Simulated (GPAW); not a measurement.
# Na K-edge XANES of Na2S (Fm-3m), part 2 of 3

What does one-electron theory with a core hole give for the Na K edge of Na2S (Fm-3m)?

GPAW 26.7.0; X-ray absorption from dipole matrix elements to empty bands, plane-wave PAW PBE.

So far. Step 2 (Ground state of the crystal): The mesh shows a gap of 2.49 eV, so the hole is first treated in a charged cell, without the excited electron. Step 3 (Spectrum without a core hole, Na atom 2): Main maxima below 24 eV (height): 2.2 eV (0.53), 5.2 eV (1.70), 6.8 eV (1.44), 9.3 eV (1.08), 12.2 eV (1.13), 14.8 eV (1.33) and 18.9 eV (1.30). A K edge sees empty p states on the absorber.

The database entry behind the starting cell differs from later determinations by our own check (about 0.15 % long), so it need not match the best structure at ambient conditions.

## (5) Spectrum with FCH, Na atom 2

The holes are 6.5 Å apart. In GPAW the data set carries the hole's charge, so charge=0 means a charged cell and charge=-1 a neutral one. The excited electron is left out and a uniform background balances the charge. After the field has converged, empty bands are computed with the density fixed and the dipole matrix elements are summed.

Input file xas.py:

```python
import numpy as np
from ase import Atoms
from ase.parallel import parprint, paropen
from gpaw import GPAW, PW, FermiDirac, Mixer, MixerDif, setup_paths
from gpaw.test import gen
setup_paths.insert(0, '.')
gen('Na', name='fch1s', xcname='PBE', corehole=(1, 0, 1), write_xml=True)
from gpaw.mpi import world
world.barrier()

atoms = Atoms('S4Na8',
    cell=[[0, 0, 6.547],
     [6.547, 0, 0],
     [0, 6.547, 0]],
    scaled_positions=[[0, 0, 0],
     [0, 0.5, 0.5],
     [0.5, 0.5, 0],
     [0.5, 0, 0.5],
     [0.75, 0.75, 0.75],
     [0.75, 0.25, 0.25],
     [0.25, 0.25, 0.75],
     [0.25, 0.75, 0.25],
     [0.25, 0.25, 0.25],
     [0.25, 0.75, 0.75],
     [0.75, 0.75, 0.25],
     [0.75, 0.25, 0.75]],
    pbc=True)
atoms.calc = calc = GPAW(legacy_gpaw=True, mode=PW(500), xc='PBE', setups={4: 'fch1s'},
    kpts={'size': (3, 3, 3), 'gamma': True}, occupations=FermiDirac(0.02),
    charge=0, mixer=Mixer(0.1, 5, 50), maxiter=150,
    convergence={'density': 0.0001}, txt='scf.txt')
energy = atoms.get_potential_energy() + calc.get_reference_energy()
ef = calc.get_fermi_level()
out = dict(energy=energy, fermi=ef, forces=atoms.get_forces().tolist())
parprint(f'all-electron energy {energy:.4f} eV, Fermi level {ef:.4f} eV')
ev = np.array([[calc.get_eigenvalues(k, s) for k in range(len(calc.get_ibz_k_points()))] for s in range(calc.get_number_of_spins())])
out['homo'], out['lumo'], out['counts'] = ev[ev < ef].max(), ev[ev > ef].min(), sorted(set((ev < ef).sum((0, 2)).tolist()))
out['filled'] = (ev[:, 0] < ef).sum(1).tolist()

from ase.units import Ha
from gpaw.xas import dipole_matrix_elements
nb = int(calc.get_number_of_electrons() / 2) + 169
top, nb = nb, nb + 8 + nb // 12
nscf = calc.fixed_density(kpts={'size': (4, 4, 4), 'gamma': True}, nbands=nb,
    convergence={'bands': top, 'eigenstates': 1e-5}, maxiter=60, txt='nscf.txt')
cell = atoms.cell.array
ops = [cell.T @ U.T @ np.linalg.inv(cell.T) for U in nscf.wfs.kd.symmetry.op_scc]
filled = [40]  # bands filled in the ground state, by spin
E = np.arange(-6, 34, 0.1)
fwhm = np.interp(E, [4, 25], [0.9, 3.5])
Y, X, zero, highest = 0, 0, 1e9, 1e9
for spin in range(nscf.get_number_of_spins()):
    wfs = nscf.wfs
    A = dipole_matrix_elements(wfs.setups[4])
    eps = np.zeros((wfs.kd.nibzkpts, nb))
    d = np.zeros((3, A.shape[1], wfs.kd.nibzkpts, nb), complex)
    for kpt in wfs.kpt_u:
        if kpt.s == spin and 4 in kpt.P_ani:
            eps[kpt.k] = kpt.eps_n * Ha
            d[:, :, kpt.k] = (kpt.weight * wfs.nspins / 2) ** 0.5 * np.inner(A, kpt.P_ani[4])
    world.sum(eps)
    world.sum(d)
    T = np.einsum('amkn,bmkn->abkn', d, d.conj()).real
    T = sum(np.einsum('ai,ijkn,bj->abkn', R, T, R) for R in ops) / len(ops)
    empty = np.ones_like(eps, bool) & (np.arange(nb) >= filled[spin])
    zero, highest = min(zero, eps[empty].min()), min(highest, eps[:, top - 1].min())
    lines = [(eps, T, empty)] if spin == 0 else lines + [(eps, T, empty)]
for eps, T, empty in lines:
    f = np.einsum('aakn->akn', T).reshape(3, -1)
    x = eps.ravel() - zero
    w = np.interp(x, E, fwhm) / 2.35482
    g = np.exp(-0.5 * ((E[:, None] - x) / w) ** 2) / (w * (2 * np.pi) ** 0.5)
    Y = Y + (f * empty.ravel()) @ g.T
    X = X + (f * ~empty.ravel()) @ g.T
out.update(E=E.round(2).tolist(), xas=Y.tolist(), xes=X.tolist(), zero=zero, valid=highest - zero, nk=len(eps), nb=nb)
for i in range(0, len(E), 10):
    parprint(f'{E[i]:7.2f}', *(f'{v:10.3e}' for v in Y[:, i]))
import json
with paropen('out.json', 'w') as f:
    json.dump(out, f)
```

The run is started by

```sh
OMP_NUM_THREADS=1 mpirun -n 4 gpaw python xas.py
```

Numbers of over 12 decimals in the logs are rounded to 6 here.

Log:

```text
Input parameters:
  convergence: {density: 0.0001}
  kpts: {gamma: True,
         size: (3, 3, 3)}
  maxiter: 150
  mixer: {backend: pulay,
          beta: 0.1,
          method: separate,
          nmaxold: 5,
          weight: 50}
  mode: {ecut: 500.0,
         name: pw}
  occupations: {fixmagmom: False,
                name: fermi-dirac,
                width: 0.02}
  setups: {4: fch1s}
  xc: PBE

Initialize ...

[... PAW data sets ...]

Reference energy: -77689.762305  # eV

Spin-paired calculation

[... convergence settings ...]
Symmetries present (total): 6
  [... symmetry matrices ...]

27 k-points: 3 x 3 x 3 Monkhorst-Pack grid
6 k-points in the irreducible part of the Brillouin zone
       k-points in crystal coordinates                weights
   0:     0.00000000    0.00000000    0.00000000          1/27
   1:     0.33333333    0.00000000   -0.33333333          6/27
   2:     0.33333333    0.00000000    0.00000000          6/27
   3:     0.33333333    0.33333333   -0.33333333          6/27
   4:     0.33333333    0.33333333    0.00000000          6/27
   5:     0.33333333    0.33333333    0.33333333          2/27

Wave functions: Plane wave expansion
  Cutoff energy: 500.000 eV
  Number of coefficients (min, max): 7100, 7151
  Pulay-stress correction: 0.000000 eV/Ang^3 (de/decut=0.000000)
  Using FFTW library
  Wavefunction extrapolation:
    Improved wavefunction reuse through dual PAW basis

Occupation numbers: Fermi-Dirac:
  width: 0.0200  # eV

Eigensolver
   Davidson(niter=2)

Densities:
  Coarse grid: 35*35*35 grid
  Fine grid: 70*70*70 grid
  Total Charge: 1.000000

Density mixing:
  Method: separate
  Backend: pulay
  Linear mixing parameter: 0.1
  old densities: 5
  Width of damping distribution: 1.1
  Damping of long wavelength oscillations: 50

[... Hamiltonian set-up ...]
Number of atoms: 12
Number of atomic orbitals: 72
Number of bands in calculation: 52
Number of valence electrons: 80
Bands to converge: occupied

... initialized

Initializing position-dependent things.

Density initialized from atomic densities
Creating initial wave functions:
  52 bands from LCAO basis set

              Na      Na
            Na      Na

         S
              NS      Na
            Na      Na

                 S
       S

Atomic positions and initial magnetic moments

Positions:
   0 S      0.000000    0.000000    0.000000    ( 0.0000,  0.0000,  0.0000)
   1 S      3.273500    3.273500    0.000000    ( 0.0000,  0.0000,  0.0000)
   2 S      3.273500    0.000000    3.273500    ( 0.0000,  0.0000,  0.0000)
   3 S      0.000000    3.273500    3.273500    ( 0.0000,  0.0000,  0.0000)
   4 Na     4.910250    4.910250    4.910250    ( 0.0000,  0.0000,  0.0000)
   5 Na     1.636750    1.636750    4.910250    ( 0.0000,  0.0000,  0.0000)
   6 Na     1.636750    4.910250    1.636750    ( 0.0000,  0.0000,  0.0000)
   7 Na     4.910250    1.636750    1.636750    ( 0.0000,  0.0000,  0.0000)
   8 Na     1.636750    1.636750    1.636750    ( 0.0000,  0.0000,  0.0000)
   9 Na     4.910250    4.910250    1.636750    ( 0.0000,  0.0000,  0.0000)
  10 Na     4.910250    1.636750    4.910250    ( 0.0000,  0.0000,  0.0000)
  11 Na     1.636750    4.910250    4.910250    ( 0.0000,  0.0000,  0.0000)

Unit cell:
           periodic     x           y           z      points  spacing
  1. axis:    yes    0.000000    0.000000    6.547000    35     0.1871
  2. axis:    yes    6.547000    0.000000    0.000000    35     0.1871
  3. axis:    yes    0.000000    6.547000    0.000000    35     0.1871

  Lengths:   6.547000   6.547000   6.547000
  Angles:   90.000000  90.000000  90.000000

Effective grid spacing dv^(1/3) = 0.1871

iter:   1   -51.739600
iter:   2   -51.056584   -1.71  -1.18
iter:   3   -50.099678   -1.37  -1.25
iter:   4   -50.074097   -3.01  -1.52
iter:   5   -50.240607   -2.08  -1.55
iter:   6   -50.104656   -2.55  -1.90
iter:   7   -50.105138   -3.75  -2.41
iter:   8   -50.103294c  -4.33  -2.77
iter:   9   -50.103146c  -4.87  -3.03
iter:  10   -50.103202c  -5.38  -3.29
iter:  11   -50.103277c  -5.63  -3.52
iter:  12   -50.103262c  -6.27  -3.70
iter:  13   -50.103263c  -7.18  -4.54c
iter:  14   -50.103263c  -8.53c -4.67c

Converged after 14 iterations.

Dipole moment: (0.230179, 0.230179, 0.230179) |e|*Ang

Energy contributions relative to reference atoms: (reference = -77689.762305)

Kinetic:        +31.074553
Potential:      -41.337322
External:        +0.000000
XC:             -39.842681
Entropy (-ST):   -0.000000
Local:           +0.002187
SIC:             +0.000000
--------------------------
Free energy:    -50.103263
Extrapolated:   -50.103263

Showing only first 2 kpts
 Kpt  Band  Eigenvalues  Occupancy
  0    38      0.33629    2.00000
  0    39      0.33629    2.00000
  0    40      2.54923    0.00000
  0    41      4.11921    0.00000

  1    38      0.12801    2.00000
  1    39      0.30569    2.00000
  1    40      3.99961    0.00000
[...]
Fermi level: 0.81577

Gap: 2.213 eV
Transition (v -> c):
  (s=0, k=0, n=39, [0.00, 0.00, 0.00]) -> (s=0, k=0, n=40, [0.00, 0.00, 0.00])
No difference between direct/indirect transitions

Forces in eV/Ang:
  0 S    -0.58639   -0.58639   -0.58639
  1 S     0.58638    0.58638   -0.58640
  2 S     0.58638   -0.58640    0.58638
  3 S    -0.58640    0.58638    0.58638
  4 Na    0.00001    0.00001    0.00001
  5 Na    0.00000    0.00000   -0.00000
  6 Na    0.00000   -0.00000    0.00000
  7 Na   -0.00000    0.00000    0.00000
  8 Na    0.00000    0.00000    0.00000
  9 Na    0.00000    0.00000    0.00001
 10 Na    0.00000    0.00001    0.00000
 11 Na    0.00001    0.00000    0.00000
Scalar-relativistic atomic PBE calculation for Na (Sodium, Z=11)
Core hole in 1s state (1s occupation: 1.0)
450 radial gridpoints.
|------------------------------------------------|
|------------------------------------------------|
[... the atom generator's iteration count ...]

Energy contributions:
-------------------------
Kinetic:     +122.289684
XC:           -11.448529
Potential:   -233.179989
-------------------------
Total:       -122.338834

state      eigenvalue         ekin         rmax
-----------------------------------------------
1s^1.0 :   -42.124703    58.961677        0.091
2s^2.0 :    -3.072703     8.096308        0.571
2p^6.0 :    -2.074951     7.714829        0.481
3s^1.0 :    -0.408253     0.846415        2.432
3p^0.0 :    -0.263061     0.602524        2.908
-----------------------------------------------
(units: Bohr and Hartree)

Generating PAW setup
Kinetic energy of the core from tauc = 75.276132
Cutoffs:
rc(s)=2.270
rc(p)=2.300
rc(d)=2.340
rc(vbar)=2.330
rc(comp)=2.230
rc(nct)=2.340

Kinetic energy of the core states: 75.154292
Charge: 1.0
Core electrons: 3.0
Valence electrons: 7.0
Pseudo-core charge: 0.071448
Shape function alpha=2.011
Pseudo-electron charge 1.438215
state    eigenvalue         norm
--------------------------------
3s(1) :    -0.408253     1.034723
*s    :     0.591747
2p(6) :    -2.074951     0.055341
3p(0) :    -0.263061     0.997546
*d    :     0.000000
--------------------------------

Diagonalizing with gridspacing h=0.050

state   all-electron     PAW
-------------------------------
3s:      -0.408253    -0.408321
2p:      -2.074951    -2.075170
*d:                   -0.106538
*f:                   -0.024656
-------------------------------
all-electron energy -77739.8656 eV, Fermi level 0.8158 eV
[...]
31.00  4.981e-06  4.981e-06  4.981e-06
  32.00  5.078e-06  5.078e-06  5.078e-06
  33.00  5.102e-06  5.102e-06  5.102e-06
```

It took 2.6 min on 4 MPI ranks of Arm Neoverse V2, shared host; peak memory 0.46 GiB; 10 min of CPU time.

The Na K spectrum, Na atom 2, full core hole (charged cell) (energy from the lowest empty level; intensity scaled to a mean of 1 over the first 20 eV):

```tsv
E (eV)	intensity
-2.0	0.00
-1.5	0.00
-1.0	0.00
-0.5	0.00
0.0	0.00
0.5	0.02
1.0	0.09
1.5	0.38
2.0	1.09
2.5	1.61
3.0	1.36
3.5	0.89
4.0	1.54
4.5	2.45
5.0	2.45
5.5	1.50
6.0	0.93
6.5	0.98
7.0	0.97
7.5	0.87
8.0	0.82
8.5	0.85
9.0	0.86
9.5	0.85
10.0	0.87
10.5	0.87
11.0	0.84
11.5	0.85
12.0	0.94
12.5	1.06
13.0	1.13
13.5	1.14
14.0	1.12
14.5	1.09
15.0	1.04
15.5	0.97
16.0	0.90
16.5	0.85
17.0	0.85
17.5	0.86
18.0	0.88
18.5	0.90
19.0	0.90
19.5	0.89
20.0	0.86
20.5	0.80
21.0	0.74
21.5	0.68
22.0	0.64
22.5	0.61
23.0	0.60
23.5	0.59
24.0	0.58
24.5	0.56
25.0	0.54
25.5	0.50
26.0	0.45
26.5	0.40
27.0	0.36
27.5	0.34
28.0	0.33
28.5	0.34
29.0	0.37
29.5	0.40
30.0	0.43
30.5	0.45
31.0	0.47
31.5	0.48
32.0	0.48
```

Main maxima below 24 eV (height): 2.6 eV (1.63), 4.8 eV (2.60), 6.7 eV (1.00), 13.3 eV (1.14) and 19.0 eV (0.90). 

The hole costs E(hole) − E(ground) = 1079.46 eV, and the lowest empty level of the hole cell on the spectrum's mesh lies at 2.55 eV, which puts the zero at 1082.01 eV. One term is added: -12.02 eV, since the hole is spin-paired here and a spin-polarised one costs that much less in the free atom (computed apart). The photon energy is then 1069.99 eV. The tabulated edge of the element is 1070.8 eV. The functional and the charged cell's background leave an error of a few eV in such absolute values.

## (6) Cell without a hole, the energy reference

The cell and mesh change for the next run, so it gets a reference energy of its own.

Input file scf.py:

```python
import numpy as np
from ase import Atoms
from ase.parallel import parprint, paropen
from gpaw import GPAW, PW, FermiDirac, Mixer, MixerDif, setup_paths
from gpaw.test import gen
setup_paths.insert(0, '.')
gen('Na', name='nch1s', xcname='PBE', corehole=(1, 0, 0), write_xml=True)
from gpaw.mpi import world
world.barrier()

atoms = Atoms('SNa2',
    cell=[[0, 3.2735, 3.2735],
     [3.2735, 0, 3.2735],
     [3.2735, 3.2735, 0]],
    scaled_positions=[[0, 0, 0],
     [0.75, 0.75, 0.75],
     [0.25, 0.25, 0.25]],
    pbc=True)
atoms.calc = calc = GPAW(legacy_gpaw=True, mode=PW(500), xc='PBE', setups={1: 'nch1s'},
    kpts={'size': (5, 5, 5), 'gamma': True}, occupations=FermiDirac(0.02),
    charge=0, mixer=Mixer(0.1, 5, 50), maxiter=150,
    convergence={'density': 0.0001}, txt='scf.txt')
energy = atoms.get_potential_energy() + calc.get_reference_energy()
ef = calc.get_fermi_level()
out = dict(energy=energy, fermi=ef, forces=atoms.get_forces().tolist())
parprint(f'all-electron energy {energy:.4f} eV, Fermi level {ef:.4f} eV')
ev = np.array([[calc.get_eigenvalues(k, s) for k in range(len(calc.get_ibz_k_points()))] for s in range(calc.get_number_of_spins())])
out['homo'], out['lumo'], out['counts'] = ev[ev < ef].max(), ev[ev > ef].min(), sorted(set((ev < ef).sum((0, 2)).tolist()))
out['filled'] = (ev[:, 0] < ef).sum(1).tolist()
import json
with paropen('out.json', 'w') as f:
    json.dump(out, f)
```

The run is started by

```sh
OMP_NUM_THREADS=1 mpirun -n 4 gpaw python scf.py
```

Log:

```text
Input parameters:
  convergence: {density: 0.0001}
  kpts: {gamma: True,
         size: (5, 5, 5)}
  maxiter: 150
  mixer: {backend: pulay,
          beta: 0.1,
          method: separate,
          nmaxold: 5,
          weight: 50}
  mode: {ecut: 500.0,
         name: pw}
  occupations: {fixmagmom: False,
                name: fermi-dirac,
                width: 0.02}
  setups: {1: nch1s}
  xc: PBE

Initialize ...

[...]
3s(1) :    -0.100834     0.998235
*s    :     0.899166
2p(6) :    -1.053663     0.123484
3p(0) :    -0.027321     0.995261
*d    :     0.000000
--------------------------------

Diagonalizing with gridspacing h=0.050

state   all-electron     PAW
-------------------------------
3s:      -0.100834    -0.100842
2p:      -1.053663    -1.053929
*d:                    0.024241
*f:                    0.059215
-------------------------------
all-electron energy -19704.8319 eV, Fermi level 0.6905 eV
[key lines of the parts left out:]
Converged after 11 iterations.
Dipole moment: (0.000000, 0.000000, 0.000000) |e|*Ang
Free energy:     -9.990828
Fermi level: 0.69055
```

It took 3.4 s on 4 MPI ranks; peak memory 0.17 GiB.

Reference energy: -19704.832 eV with the cores included.

## (7) Spectrum with FCH, Na atom 2

A smaller cell brings the holes closer; here they are 4.6 Å apart.

Changed against the first core-hole run: supercell atoms from 12 to 3; the field's mesh follows (3×3×3 to 5×5×5).

Edit xas.py of step 5 so:

```diff
@@ -10,21 +10,12 @@
 
-atoms = Atoms('S4Na8',
-    cell=[[0, 0, 6.547],
-     [6.547, 0, 0],
-     [0, 6.547, 0]],
+atoms = Atoms('SNa2',
+    cell=[[0, 3.2735, 3.2735],
+     [3.2735, 0, 3.2735],
+     [3.2735, 3.2735, 0]],
     scaled_positions=[[0, 0, 0],
-     [0, 0.5, 0.5],
-     [0.5, 0.5, 0],
-     [0.5, 0, 0.5],
      [0.75, 0.75, 0.75],
-     [0.75, 0.25, 0.25],
-     [0.25, 0.25, 0.75],
-     [0.25, 0.75, 0.25],
-     [0.25, 0.25, 0.25],
-     [0.25, 0.75, 0.75],
-     [0.75, 0.75, 0.25],
-     [0.75, 0.25, 0.75]],
+     [0.25, 0.25, 0.25]],
     pbc=True)
-atoms.calc = calc = GPAW(legacy_gpaw=True, mode=PW(500), xc='PBE', setups={4: 'fch1s'},
-    kpts={'size': (3, 3, 3), 'gamma': True}, occupations=FermiDirac(0.02),
+atoms.calc = calc = GPAW(legacy_gpaw=True, mode=PW(500), xc='PBE', setups={1: 'fch1s'},
+    kpts={'size': (5, 5, 5), 'gamma': True}, occupations=FermiDirac(0.02),
     charge=0, mixer=Mixer(0.1, 5, 50), maxiter=150,
@@ -41,5 +32,5 @@
 from gpaw.xas import dipole_matrix_elements
-nb = int(calc.get_number_of_electrons() / 2) + 169
+nb = int(calc.get_number_of_electrons() / 2) + 45
 top, nb = nb, nb + 8 + nb // 12
-nscf = calc.fixed_density(kpts={'size': (4, 4, 4), 'gamma': True}, nbands=nb,
+nscf = calc.fixed_density(kpts={'size': (6, 6, 6), 'gamma': True}, nbands=nb,
     convergence={'bands': top, 'eigenstates': 1e-5}, maxiter=60, txt='nscf.txt')
@@ -47,3 +38,3 @@
 ops = [cell.T @ U.T @ np.linalg.inv(cell.T) for U in nscf.wfs.kd.symmetry.op_scc]
-filled = [40]  # bands filled in the ground state, by spin
+filled = [10]  # bands filled in the ground state, by spin
 E = np.arange(-6, 34, 0.1)
@@ -53,3 +44,3 @@
     wfs = nscf.wfs
-    A = dipole_matrix_elements(wfs.setups[4])
+    A = dipole_matrix_elements(wfs.setups[1])
     eps = np.zeros((wfs.kd.nibzkpts, nb))
@@ -57,5 +48,5 @@
     for kpt in wfs.kpt_u:
-        if kpt.s == spin and 4 in kpt.P_ani:
+        if kpt.s == spin and 1 in kpt.P_ani:
             eps[kpt.k] = kpt.eps_n * Ha
-            d[:, :, kpt.k] = (kpt.weight * wfs.nspins / 2) ** 0.5 * np.inner(A, kpt.P_ani[4])
+            d[:, :, kpt.k] = (kpt.weight * wfs.nspins / 2) ** 0.5 * np.inner(A, kpt.P_ani[1])
     world.sum(eps)
```

The run is started by

```sh
OMP_NUM_THREADS=1 mpirun -n 4 gpaw python xas.py
```

Log:

```text
Input parameters:
  convergence: {density: 0.0001}
  kpts: {gamma: True,
         size: (5, 5, 5)}
  maxiter: 150
  mixer: {backend: pulay,
          beta: 0.1,
          method: separate,
          nmaxold: 5,
          weight: 50}
  mode: {ecut: 500.0,
         name: pw}
  occupations: {fixmagmom: False,
                name: fermi-dirac,
                width: 0.02}
  setups: {1: fch1s}
  xc: PBE

Initialize ...

[...]
*d    :     0.000000
--------------------------------

Diagonalizing with gridspacing h=0.050

state   all-electron     PAW
-------------------------------
3s:      -0.408253    -0.408321
2p:      -2.074951    -2.075170
*d:                   -0.106538
*f:                   -0.024656
-------------------------------
all-electron energy -18625.8776 eV, Fermi level 1.5516 eV
[...]
32.00  4.981e-06  4.981e-06  4.981e-06
  33.00  5.048e-06  5.048e-06  5.048e-06
[key lines of the parts left out:]
Converged after 11 iterations.
Dipole moment: (1.007734, 1.007734, 1.007734) |e|*Ang
Free energy:    -20.638017
Fermi level: 1.55155
```

It took 8.1 s on 4 MPI ranks; peak memory 0.2 GiB; 32 s of CPU time.

```tsv
E (eV)	first run	this run
-2.0	0.00	0.00
-1.0	0.00	0.00
0.0	0.00	0.00
1.0	0.09	0.03
2.0	1.09	0.41
3.0	1.36	0.55
4.0	1.54	1.16
5.0	2.45	2.86
6.0	0.93	1.52
7.0	0.97	1.28
8.0	0.82	0.68
9.0	0.86	1.09
10.0	0.87	1.00
11.0	0.84	0.87
12.0	0.94	1.01
13.0	1.13	0.96
14.0	1.12	1.17
15.0	1.04	1.24
16.0	0.90	0.96
17.0	0.85	0.90
18.0	0.88	0.96
19.0	0.90	0.89
20.0	0.86	0.84
21.0	0.74	0.85
22.0	0.64	0.81
23.0	0.60	0.73
24.0	0.58	0.67
25.0	0.54	0.62
26.0	0.45	0.52
27.0	0.36	0.42
28.0	0.33	0.37
29.0	0.37	0.38
30.0	0.43	0.42
31.0	0.47	0.47
```

Against the first run the r.m.s. difference is 28 %. The highest intensity below 16 eV goes from 4.8 eV (2.60) to 4.9 eV (2.87).

The photon energy of the zero moves by -0.57 eV.

(Part 2 of 3 ends here.)

[Banner, clock and machine lines of the logs are left out without a mark of their own.]

[Logs are printed without paths, hosts, clocks, repeated set-up lines and the standing remarks that a program may print on its own settings, such as how far it seeks lower states.]

[Hosts, paths, dates, database ids (printed as entryN), source tags and the programs' standing remarks are cut or masked in the printed files.]

[Lists of maxima count a maximum above −3 eV only where it reaches 4 % of the highest in the window and stands out from its surroundings by 2 % of it (1.5 % where it reaches 55 %); shoulders and weaker maxima are passed over, and of the rest the first, up to two pre-edge ones and the few strongest are named.]
